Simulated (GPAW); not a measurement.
Planning a run of GPAW 26.7.0 on PbSe (Clausthalite). The input:

```python
import json
import numpy as np
from gpaw.mpi import world
from gpaw.response.g0w0 import G0W0

gw = G0W0('full.gpw',
    filename='gw',
    kpts=[0, 7],
    bands=(8, 12),
    ecut=100,
    nbands=130,
    integrate_gamma='WS',
    mpa={'npoles': 6, 'wrange': [0, 30], 'varpi': 20.0, 'eta0': 0.01, 'eta_rest': 1.0, 'alpha': 1})
gw.calculate()
res = {mode: {k: v for k, v in r.items() if k != 'sigma_eskwn'}
       for mode, r in gw.all_results.items()}

if world.rank == 0:
    with open('result.json', 'w') as f:
        json.dump(res, f, default=lambda x: x.tolist())
```

```sh
mpirun -n 4 gpaw python run.py
```

The stored states that it reads are on a 4×4×4 mesh. The structure is cubic, space group Fm-3m (No. 225). The conventional cell has a = 6.121 Å, b = 6.121 Å, c = 6.121 Å, α = 90.00°, β = 90.00°, γ = 90.00°. Pb has 6 Se at 3.06 Å nearest. Nearest to Se lie 6 Pb at 3.06 Å. Farther neighbours and most contacts between anions are not listed.

How long will it take on 4 MPI ranks of Intel Xeon Platinum 8375C at 2.90GHz (Ice Lake), shared host, and how much memory?

It took 68 s; on shared hardware allow 34 s to 2.3 min. Peak host memory was 1.3 GiB.

The screening grows as filled bands × empty bands × pairs of k points, times the square of the screening basis for the matrix.

[Paths, hosts, dates, memory and timing lines, banners, echoed tables and standing remarks are left out of the program output.]

[Logs are printed without paths, hosts, clocks, repeated set-up lines and the standing remarks that a program may print on its own settings, such as how far it seeks lower states.]

[Runs of the session that timed out or met a known fault of the program may be left out.]

[Hosts, paths, dates, database ids (printed as entryN), source tags and the programs' standing remarks are cut or masked in the printed files.]
